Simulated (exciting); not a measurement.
# Core excitons at the Al K edge of AlBiO3

Wanted: the near-edge spectrum and the bound core excitons at the Al K edge of AlBiO3.

Calculated with exciting sodium; X-ray absorption, core-level Bethe-Salpeter equation, exchange and statically screened direct term, Tamm-Dancoff, all-electron LAPW+lo LDA.

## 1. Set-up

The structure is cubic, space group Pm-3m (No. 221). Conventional cell: a = 3.787 Å, b = 3.787 Å, c = 3.787 Å, α = 90.00°, β = 90.00°, γ = 90.00°. Nearest to Bi lie 12 O at 2.68 Å. Nearest to Al lie 6 O at 1.89 Å. O has 2 Al at 1.89 Å and 4 Bi at 2.68 Å nearest. Farther neighbours and most contacts between anions are not listed.

As a file:

```xyz
5
Lattice="3.7872 0.0000 0.0000 0.0000 3.7872 0.0000 0.0000 0.0000 3.7872" Properties=species:S:1:pos:R:3 pbc="T T T"
Bi    0.0000    0.0000    0.0000
Al    1.8936    1.8936    1.8936
O     0.0000    1.8936    1.8936
O     1.8936    1.8936    0.0000
O     1.8936    0.0000    1.8936
```

Differences between curves are given as r.m.s. difference over r.m.s. height.

## 2. Ground state

The species files are the program's own, with muffin-tin radii set in the input.

input.xml

```
<input>
  <title>AlBiO3</title>
  <structure speciespath="." autormt="false" epslat="1.0e-5">
    <crystal>
      <basevect>7.1567594395 0.0000000000 0.0000000000</basevect>
      <basevect>0.0000000000 7.1567594395 0.0000000000</basevect>
      <basevect>0.0000000000 0.0000000000 7.1567594395</basevect>
    </crystal>
    <species speciesfile="Bi.xml" rmt="2.115">
      <atom coord="0.0000000000 0.0000000000 0.0000000000"/>
    </species>
    <species speciesfile="Al.xml" rmt="2.012">
      <atom coord="0.5000000000 0.5000000000 0.5000000000"/>
    </species>
    <species speciesfile="O.xml" rmt="1.459">
      <atom coord="0.0000000000 0.5000000000 0.5000000000"/>
      <atom coord="0.5000000000 0.5000000000 0.0000000000"/>
      <atom coord="0.5000000000 0.0000000000 0.5000000000"/>
    </species>
  </structure>
  <groundstate do="fromscratch" xctype="LDA_PW" ngridk="4 4 4" rgkmax="7" gmaxvr="14" nempty="8" swidth="0.001" maxscl="100" epsengy="1e-5"/>
</input>
```

Started as:

```bash
$ OMP_NUM_THREADS=1 mpirun -n 4 exciting
```

Numbers of over 12 decimals in the logs are rounded to 6 here.

The log of the run:

```text
EXCITING SODIUM started
********************************************************************************
* Ground-state run starting from atomic densities                              *
********************************************************************************
+ Starting initialization                                                      +
[... lattice and species ...]
 Spin treatment                             :    spin-unpolarised
 Number of Bravais lattice symmetries       :      48
[...]
+ Self-consistent loop stopped                                                 +
 STATE.OUT is written
********************************************************************************
* Groundstate module stopped                                                   *
********************************************************************************
 Total time spent (seconds)                 :        50.82
- CAUTION! Warnings have been written in file WARNING.OUT !                    -
| EXCITING SODIUM stopped                                                      =
[key lines of the parts left out:]
Total energy                               :    -22036.58023456
Fermi energy                               :         0.31975967
```

It took 52 s on 4 MPI ranks of Arm Neoverse V2, shared host.

The warnings file holds hints only, no warning.

The mesh shows a gap of 1.40 eV. Core levels (Dirac, from the valence top):

| atom | level | energy (eV) |
| --- | --- | --- |
| Al | 1s1/2 | -1496.6 |
| Al | 2s1/2 | -99.8 |

## 3. A richer basis for the empty states

Each species file gets more local orbitals, built from u and its energy derivative at 0.15 Ha and u at 0.9 Ha.

input.xml is that of step 2.

SPECIES.xml, added lines

```
<lo l="L">  <!-- L = 0, 1, 2, and 3 from Cs on -->
  <wf matchingOrder="0" trialEnergy="0.1500" searchE="false"/>
  <wf matchingOrder="1" trialEnergy="0.1500" searchE="false"/>
  <wf matchingOrder="0" trialEnergy="0.9000" searchE="false"/>
</lo>
```

Started as:

```bash
$ OMP_NUM_THREADS=1 mpirun -n 4 exciting
```

The log of the run:

```text
EXCITING SODIUM started
********************************************************************************
* Ground-state run starting from atomic densities                              *
********************************************************************************
+ Starting initialization                                                      +
[... lattice and species ...]
 Spin treatment                             :    spin-unpolarised
 Number of Bravais lattice symmetries       :      48
[...]
+ Self-consistent loop stopped                                                 +
 STATE.OUT is written
********************************************************************************
* Groundstate module stopped                                                   *
********************************************************************************
 Total time spent (seconds)                 :        77.48
- CAUTION! Warnings have been written in file WARNING.OUT !                    -
| EXCITING SODIUM stopped                                                      =
[key lines of the parts left out:]
Total energy                               :    -22050.86987034
Fermi energy                               :         0.18068933
```

Elapsed: 80 s, on 4 MPI ranks.

Against the first ground state the total energy moves by -77768 meV an atom and the gap by -1.40 eV. That is too much for a mere gain of freedom: a spurious state has entered, so the shipped basis is kept.

## 4. Screening, kernels and BSE for Al atom 2

The absorber has 6 O at 1.89 Å (octahedral, site symmetry m-3m).

input.xml: that of step 3 with these lines changed.

```diff
@@ -20,3 +20,20 @@
   </structure>
-  <groundstate do="fromscratch" xctype="LDA_PW" ngridk="4 4 4" rgkmax="7" gmaxvr="14" nempty="8" swidth="0.001" maxscl="100" epsengy="1e-5"/>
+  <groundstate do="skip" xctype="LDA_PW" ngridk="4 4 4" rgkmax="7" gmaxvr="14" nempty="8" swidth="0.001" maxscl="100" epsengy="1e-5"/>
+  <xs xstype="BSE" ngridk="4 4 4" ngridq="4 4 4" vkloff="0.097 0.273 0.493" rgkmax="7" nempty="25" gqmax="3" lmaxapwwf="5" lmaxemat="2" broad="0.01654" tevout="true">
+    <energywindow intv="54.609 56.226" points="440"/>
+    <screening screentype="full" nempty="44"/>
+    <BSE xas="true" xasspecies="2" xasatom="1" xasedge="K" bsetype="singlet" nstlxas="1 21"/>
+    <qpointset>
+      <qpoint>0 0 0</qpoint>
+    </qpointset>
+    <plan>
+      <doonly task="xsgeneigvec"/>
+      <doonly task="writepmatxs"/>
+      <doonly task="scrgeneigvec"/>
+      <doonly task="scrwritepmat"/>
+      <doonly task="screen"/>
+      <doonly task="scrcoulint"/>
+      <doonly task="exccoulint"/>
+    </plan>
+  </xs>
 </input>
```

input.xml for the last start (plan only)

```
  <plan>
    <doonly task="bse"/>
  </plan>
```

Started as:

```bash
$ OMP_NUM_THREADS=1 mpirun -n 4 exciting
$ OMP_NUM_THREADS=4 exciting
```

The log of the run:

```text
| EXCITING SODIUM started for task xsgeneigvec ( 301)                          =
One-shot GS runs for BSE calculations
One-shot GS runs for k+qmt/2 grids
Info(xsgeneigvec): Generating eigenvectors for Q-point      1
Info(xsgeneigvec): Generation of eigenvectors finished
| EXCITING SODIUM started for task writepmatxs ( 320)                          =
Info(writepmatxs): Momentum matrix elements finished
| EXCITING SODIUM started for task scrgeneigvec ( 401)                         =
One-shot GS runs for BSE calculations
One-shot GS runs for k+qmt/2 grids
[...]
Info(setup_bse_block): Setting up RR part of hamiltonian
Info(setup_bse_block): Singlet spin state
Info(bse): Diagonalizing RR Hamiltonian (TDA)
Info(bse): Invoking Lapack routine ZHEEVR
      2688 eigen solutions found in the interval:
         i1=       1 i2=    2688
Info(bse): Writing excition energies and oscillator strengths to text file.
Info(makespectrum_dist): Making spectrum using formula for coupling with time reversed AR basis.
Info(makespectrum_dist): Using formalism for vanishing momentum transfer.
Info(writederived): Writing quantities derived from the macroscopic dielectric function.
Info(bselauncher): Spectrum finished for iqmt=  1
Info(bselauncher): All done for BSE type singlet
```

The job ended after 11 min (4 MPI ranks).

Wall time by task: xsgeneigvec 18 s, writepmatxs 6.4 s, scrgeneigvec 13 s, scrwritepmat 4.1 s, screen 2.3 min, scrcoulint 3.4 min, exccoulint 4 min, bse 8.8 s.

The Al K spectrum of Al atom 2 (energy from the Kohn–Sham onset, core level to the lowest empty state found on the meshes used, 1497.98 eV; the ground-state mesh sets it, and the shifted mesh has its lowest transition 0.72 eV above it; Im ε scaled to the maximum of the singlet run; cut below the end of the band set):

| E (eV) | Im ε |
| --- | --- |
| 3.0 | 0.02 |
| 3.5 | 0.03 |
| 4.0 | 0.04 |
| 4.5 | 0.05 |
| 5.0 | 0.07 |
| 5.5 | 0.12 |
| 6.0 | 0.25 |
| 6.5 | 0.57 |
| 7.0 | 0.98 |
| 7.5 | 0.83 |
| 8.0 | 0.43 |
| 8.5 | 0.28 |
| 9.0 | 0.30 |
| 9.5 | 0.29 |
| 10.0 | 0.24 |
| 10.5 | 0.22 |
| 11.0 | 0.21 |
| 11.5 | 0.18 |
| 12.0 | 0.17 |
| 12.5 | 0.17 |
| 13.0 | 0.20 |
| 13.5 | 0.25 |
| 14.0 | 0.23 |
| 14.5 | 0.19 |
| 15.0 | 0.18 |
| 15.5 | 0.16 |
| 16.0 | 0.14 |
| 16.5 | 0.11 |
| 17.0 | 0.09 |
| 17.5 | 0.08 |
| 18.0 | 0.09 |

Maxima (height): 7.1 eV (1.00), 9.2 eV (0.30) and 13.6 eV (0.25).

The Hamiltonian has 2688 rows. The lowest groups of eigenvalues and the brightest ones, on the scale above (the program counts from the shifted mesh's onset, 0.72 eV higher). Core spinors bring spin-forbidden partners, so dark means forbidden by spin or by symmetry, and the shifted mesh splits states that symmetry would keep together:

| energy (eV) | states within 10 meV | relative strength |
| --- | --- | --- |
| 0.400 | 2 | 1.2e-4 |
| 0.444 | 2 | 3.7e-4 |
| 0.476 | 2 | dark |
| 0.507 | 2 | dark |
| 0.615 | 2 | 1.7e-4 |
| 0.683 | 2 | 0.0023 |
| 5.946 | 2 | 0.052 |
| 6.733 | 2 | 0.75 |
| 6.924 | 2 | 0.72 |
| 7.034 | 2 | 0.82 |
| 7.101 | 2 | 1.00 |
| 7.295 | 2 | 0.56 |
| 7.443 | 2 | 0.76 |
| 7.537 | 4 | 0.64 |

## 5. Independent particles

input.xml: that of step 4 with these lines changed.

```diff
@@ -24,3 +24,3 @@
     <screening screentype="full" nempty="44"/>
-    <BSE xas="true" xasspecies="2" xasatom="1" xasedge="K" bsetype="singlet" nstlxas="1 21"/>
+    <BSE xas="true" xasspecies="2" xasatom="1" xasedge="K" bsetype="IP" nstlxas="1 21"/>
     <qpointset>
@@ -29,9 +29,3 @@
     <plan>
-      <doonly task="xsgeneigvec"/>
-      <doonly task="writepmatxs"/>
-      <doonly task="scrgeneigvec"/>
-      <doonly task="scrwritepmat"/>
-      <doonly task="screen"/>
-      <doonly task="scrcoulint"/>
-      <doonly task="exccoulint"/>
+      <doonly task="bse"/>
     </plan>
```

Started as:

```bash
$ OMP_NUM_THREADS=4 exciting
```

The log of the run:

```text
| EXCITING SODIUM started for task bse ( 445)                                  =
Info(bselauncher): Init time:    0.946378
Info(bselauncher): Setting up and diagonalizing BSE Hamiltonian.
Info(bselauncher): Using momentum transfer vectors from list :   1 to  1
Info(bselauncher): Distributing qmt-points over   1 processes.
Info(bselauncher): BSE type: IP
Info(bselauncher): Momentum transfer list index: iqmt=  1
Info(bselauncher): Momentum transfer: vqmtl=   0.000   0.000   0.000
Info(bse): Inspecting occupations...
Info(setranges_modxs): Number of non-reduced k-points:       64
[...]
highest unoccupied state:  42
  Opening gap with a scissor of:      0.000/H      0.000/eV
Info(select_transitions): Number of participating transitions:    2688
Info(bse): Selecting transitions...
Info(bse):bsegap (eV):  1498.697947
Info(bse): IP requested, nothing much to do
Info(bse): Writing excition energies and oscillator strengths to text file.
Info(makespectrum_dist): Making spectrum using formula for coupling with time reversed AR basis.
Info(makespectrum_dist): Using formalism for vanishing momentum transfer.
Info(writederived): Writing quantities derived from the macroscopic dielectric function.
Info(bselauncher): Spectrum finished for iqmt=  1
Info(bselauncher): All done for BSE type IP
```

Wall time 3 s (4 threads).

Maxima (height): 8.9 eV (0.24), 10.4 eV (0.28), 11.8 eV (0.32) and 16.4 eV (0.40). Against the singlet run the r.m.s. difference is 88 %. The highest maximum lies at 16.4 eV (0.40), against 7.1 eV (1.00).

## 6. Exchange alone

input.xml: that of step 5 with these lines changed.

```diff
@@ -24,3 +24,3 @@
     <screening screentype="full" nempty="44"/>
-    <BSE xas="true" xasspecies="2" xasatom="1" xasedge="K" bsetype="IP" nstlxas="1 21"/>
+    <BSE xas="true" xasspecies="2" xasatom="1" xasedge="K" bsetype="RPA" nstlxas="1 21"/>
     <qpointset>
```

Started as:

```bash
$ OMP_NUM_THREADS=4 exciting
```

The log of the run:

```text
| EXCITING SODIUM started for task bse ( 445)                                  =
Info(bselauncher): Init time:    0.944885
Info(bselauncher): Setting up and diagonalizing BSE Hamiltonian.
Info(bselauncher): Using momentum transfer vectors from list :   1 to  1
Info(bselauncher): Distributing qmt-points over   1 processes.
Info(bselauncher): BSE type: RPA
Info(bselauncher): Momentum transfer list index: iqmt=  1
Info(bselauncher): Momentum transfer: vqmtl=   0.000   0.000   0.000
Info(bse): Inspecting occupations...
Info(setranges_modxs): Number of non-reduced k-points:       64
[...]
Info(setup_bse_block): Setting up RR part of hamiltonian
Info(setup_bse_block): Using RPA approximation
Info(bse): Diagonalizing RR Hamiltonian (TDA)
Info(bse): Invoking Lapack routine ZHEEVR
      2688 eigen solutions found in the interval:
         i1=       1 i2=    2688
Info(bse): Writing excition energies and oscillator strengths to text file.
Info(makespectrum_dist): Making spectrum using formula for coupling with time reversed AR basis.
Info(makespectrum_dist): Using formalism for vanishing momentum transfer.
Info(writederived): Writing quantities derived from the macroscopic dielectric function.
Info(bselauncher): Spectrum finished for iqmt=  1
Info(bselauncher): All done for BSE type RPA
```

Run time: 10 s. Hardware: 4 threads.

Maxima (height): 8.9 eV (0.23), 10.4 eV (0.27), 11.8 eV (0.32) and 16.4 eV (0.40). The spectrum is that of the independent-particle run within 1 %.

## 7. Direct term alone

input.xml: that of step 6 with these lines changed.

```diff
@@ -24,3 +24,3 @@
     <screening screentype="full" nempty="44"/>
-    <BSE xas="true" xasspecies="2" xasatom="1" xasedge="K" bsetype="RPA" nstlxas="1 21"/>
+    <BSE xas="true" xasspecies="2" xasatom="1" xasedge="K" bsetype="triplet" nstlxas="1 21"/>
     <qpointset>
```

Started as:

```bash
$ OMP_NUM_THREADS=4 exciting
```

The log of the run:

```text
| EXCITING SODIUM started for task bse ( 445)                                  =
Info(bselauncher): Init time:    0.945579
Info(bselauncher): Setting up and diagonalizing BSE Hamiltonian.
Info(bselauncher): Using momentum transfer vectors from list :   1 to  1
Info(bselauncher): Distributing qmt-points over   1 processes.
Info(bselauncher): BSE type: triplet
Info(bselauncher): Momentum transfer list index: iqmt=  1
Info(bselauncher): Momentum transfer: vqmtl=   0.000   0.000   0.000
Info(bse): Inspecting occupations...
[...]
Info(setup_bse_block): Setting up RR part of hamiltonian
Info(setup_bse_block): Triplet spin state
Info(bse): Diagonalizing RR Hamiltonian (TDA)
Info(bse): Invoking Lapack routine ZHEEVR
      2688 eigen solutions found in the interval:
         i1=       1 i2=    2688
Info(bse): Writing excition energies and oscillator strengths to text file.
Info(makespectrum_dist): Making spectrum using formula for coupling with time reversed AR basis.
Info(makespectrum_dist): Using formalism for vanishing momentum transfer.
Info(writederived): Writing quantities derived from the macroscopic dielectric function.
Info(bselauncher): Spectrum finished for iqmt=  1
Info(bselauncher): All done for BSE type triplet
```

Wall time 10 s (4 threads).

Maxima (height): 7.1 eV (1.00), 9.2 eV (0.30) and 13.6 eV (0.25). The spectrum is that of the singlet run within 1 %.

## 8. A changed run

In this try the input is made faulty on purpose, to show what that does.

input.xml: that of step 7 with these lines changed.

```diff
@@ -23,4 +23,4 @@
     <energywindow intv="54.609 56.226" points="440"/>
-    <screening screentype="full" nempty="44"/>
-    <BSE xas="true" xasspecies="2" xasatom="1" xasedge="K" bsetype="triplet" nstlxas="1 21"/>
+    <screening screentype="full" nempty="8"/>
+    <BSE xas="true" xasspecies="2" xasatom="1" xasedge="K" bsetype="singlet" nstlxas="1 21"/>
     <qpointset>
@@ -29,3 +29,6 @@
     <plan>
-      <doonly task="bse"/>
+      <doonly task="scrgeneigvec"/>
+      <doonly task="scrwritepmat"/>
+      <doonly task="screen"/>
+      <doonly task="scrcoulint"/>
     </plan>
```

input.xml for the last start (plan only)

```
  <plan>
    <doonly task="bse"/>
  </plan>
```

Started as:

```bash
$ OMP_NUM_THREADS=1 mpirun -n 4 exciting
$ OMP_NUM_THREADS=4 exciting
```

The log of the run:

```text
| EXCITING SODIUM started for task scrgeneigvec ( 401)                         =
One-shot GS runs for BSE calculations
One-shot GS runs for k+qmt/2 grids
Info(xsgeneigvec): Generating eigenvectors for Q-point      1
Using screening GS parameters.
Info(xsgeneigvec): Generation of eigenvectors finished
| EXCITING SODIUM started for task scrwritepmat ( 420)                         =
Info(writepmatxs): Momentum matrix elements finished
Info(scrwritepmat): Momentum matrix elements for screening finished
| EXCITING SODIUM started for task screen ( 430)                               =
[...]
Info(setup_bse_block): Setting up RR part of hamiltonian
Info(setup_bse_block): Singlet spin state
Info(bse): Diagonalizing RR Hamiltonian (TDA)
Info(bse): Invoking Lapack routine ZHEEVR
      2688 eigen solutions found in the interval:
         i1=       1 i2=    2688
Info(bse): Writing excition energies and oscillator strengths to text file.
Info(makespectrum_dist): Making spectrum using formula for coupling with time reversed AR basis.
Info(makespectrum_dist): Using formalism for vanishing momentum transfer.
Info(writederived): Writing quantities derived from the macroscopic dielectric function.
Info(bselauncher): Spectrum finished for iqmt=  1
Info(bselauncher): All done for BSE type singlet
```

Wall time 4.5 min (4 MPI ranks).

Wall time by task: scrgeneigvec 15 s, scrwritepmat 3.4 s, screen 41 s, scrcoulint 3.3 min, bse 10 s.

The input has a fault: far too few empty states in the screening. The spectrum differs from the singlet run by 64 % r.m.s. Moving the earlier curve by -0.7 eV leaves 22 %. The highest maximum lies at 6.4 eV (1.33), against 7.1 eV (1.00). Too few states underscreen, so the attraction is too strong.

| E (eV) | first run | this run |
| --- | --- | --- |
| 3.0 | 0.02 | 0.04 |
| 4.0 | 0.04 | 0.06 |
| 5.0 | 0.07 | 0.15 |
| 6.0 | 0.25 | 0.84 |
| 7.0 | 0.98 | 0.76 |
| 8.0 | 0.43 | 0.23 |
| 9.0 | 0.30 | 0.22 |
| 10.0 | 0.24 | 0.17 |
| 11.0 | 0.21 | 0.16 |
| 12.0 | 0.17 | 0.14 |
| 13.0 | 0.20 | 0.18 |
| 14.0 | 0.23 | 0.18 |
| 15.0 | 0.18 | 0.14 |
| 16.0 | 0.14 | 0.11 |
| 17.0 | 0.09 | 0.07 |
| 18.0 | 0.09 | 0.07 |

## 9. The levels of theory side by side

| level | curve passes 0.15 (eV) | highest maximum (eV) | its height |
| --- | --- | --- | --- |
| IP | 8.4 | 16.4 | 0.40 |
| RPA | 8.4 | 16.4 | 0.40 |
| direct only | 5.7 | 7.1 | 1.00 |
| singlet | 5.7 | 7.1 | 1.00 |

| E (eV) | IP | RPA | direct only | singlet |
| --- | --- | --- | --- | --- |
| 3.0 | 0.01 | 0.01 | 0.02 | 0.02 |
| 4.0 | 0.01 | 0.01 | 0.04 | 0.04 |
| 5.0 | 0.01 | 0.01 | 0.07 | 0.07 |
| 6.0 | 0.02 | 0.02 | 0.25 | 0.25 |
| 7.0 | 0.04 | 0.04 | 0.99 | 0.98 |
| 8.0 | 0.10 | 0.10 | 0.43 | 0.43 |
| 9.0 | 0.23 | 0.23 | 0.30 | 0.30 |
| 10.0 | 0.24 | 0.24 | 0.24 | 0.24 |
| 11.0 | 0.26 | 0.26 | 0.21 | 0.21 |
| 12.0 | 0.31 | 0.31 | 0.17 | 0.17 |
| 13.0 | 0.22 | 0.22 | 0.20 | 0.20 |
| 14.0 | 0.25 | 0.25 | 0.23 | 0.23 |
| 15.0 | 0.35 | 0.35 | 0.17 | 0.18 |
| 16.0 | 0.39 | 0.39 | 0.14 | 0.14 |
| 17.0 | 0.34 | 0.35 | 0.09 | 0.09 |
| 18.0 | 0.20 | 0.20 | 0.09 | 0.09 |

## 10. Summary of results

| Quantity | Value |
| --- | --- |
| absorber and edge | Al K, atom 2 |
| surroundings | 6 O at 1.89 Å (octahedral, site symmetry m-3m) |
| first bright state | 5.95 eV from the Kohn–Sham onset, on this mesh |
| highest maximum | 7.1 eV |
| cost of the BSE run | 11 min on 4 MPI ranks of Arm Neoverse V2, shared host; the last task ran on as many threads |

Is a core exciton bound? No bright one: the first bright state (over 5 % of the brightest) lies at 5.95 eV from the Kohn–Sham onset and at 5.23 eV from the lowest bare transition of its own mesh; weaker or dark states reach down to 0.40 eV. Exchange alone changes the independent-particle spectrum by 0.4 % r.m.s. Leaving exchange out of the full kernel changes the spectrum by 0.9 % r.m.s. A mesh of 64 points doesn't converge binding energies, and fine structure above the first lines is partly noise of the mesh. The kernel cutoff is low for a compact core orbital, so the effect of exchange is a lower bound. The zero comes from the unshifted 4×4×4 ground-state mesh; it is exact only where the band minimum lies on that mesh. The Kohn–Sham onset, 1498 eV, is no photon energy (tabulated edge of the element: 1559 eV): the scale needs a rigid shift. Bands and screening come from semilocal DFT, whose small gap overscreens. Vibrations and energy-dependent lifetimes are left out. The structure is a Materials Project entry, computed there, and may be a hypothetical form.

[Banner, clock and machine lines of the logs are left out without a mark of their own.]

[Logs are printed without paths, hosts, clocks, repeated set-up lines and the standing remarks that a program may print on its own settings, such as how far it seeks lower states.]

[Hosts, paths, dates, database ids (printed as entryN), source tags and the programs' standing remarks are cut or masked in the printed files.]
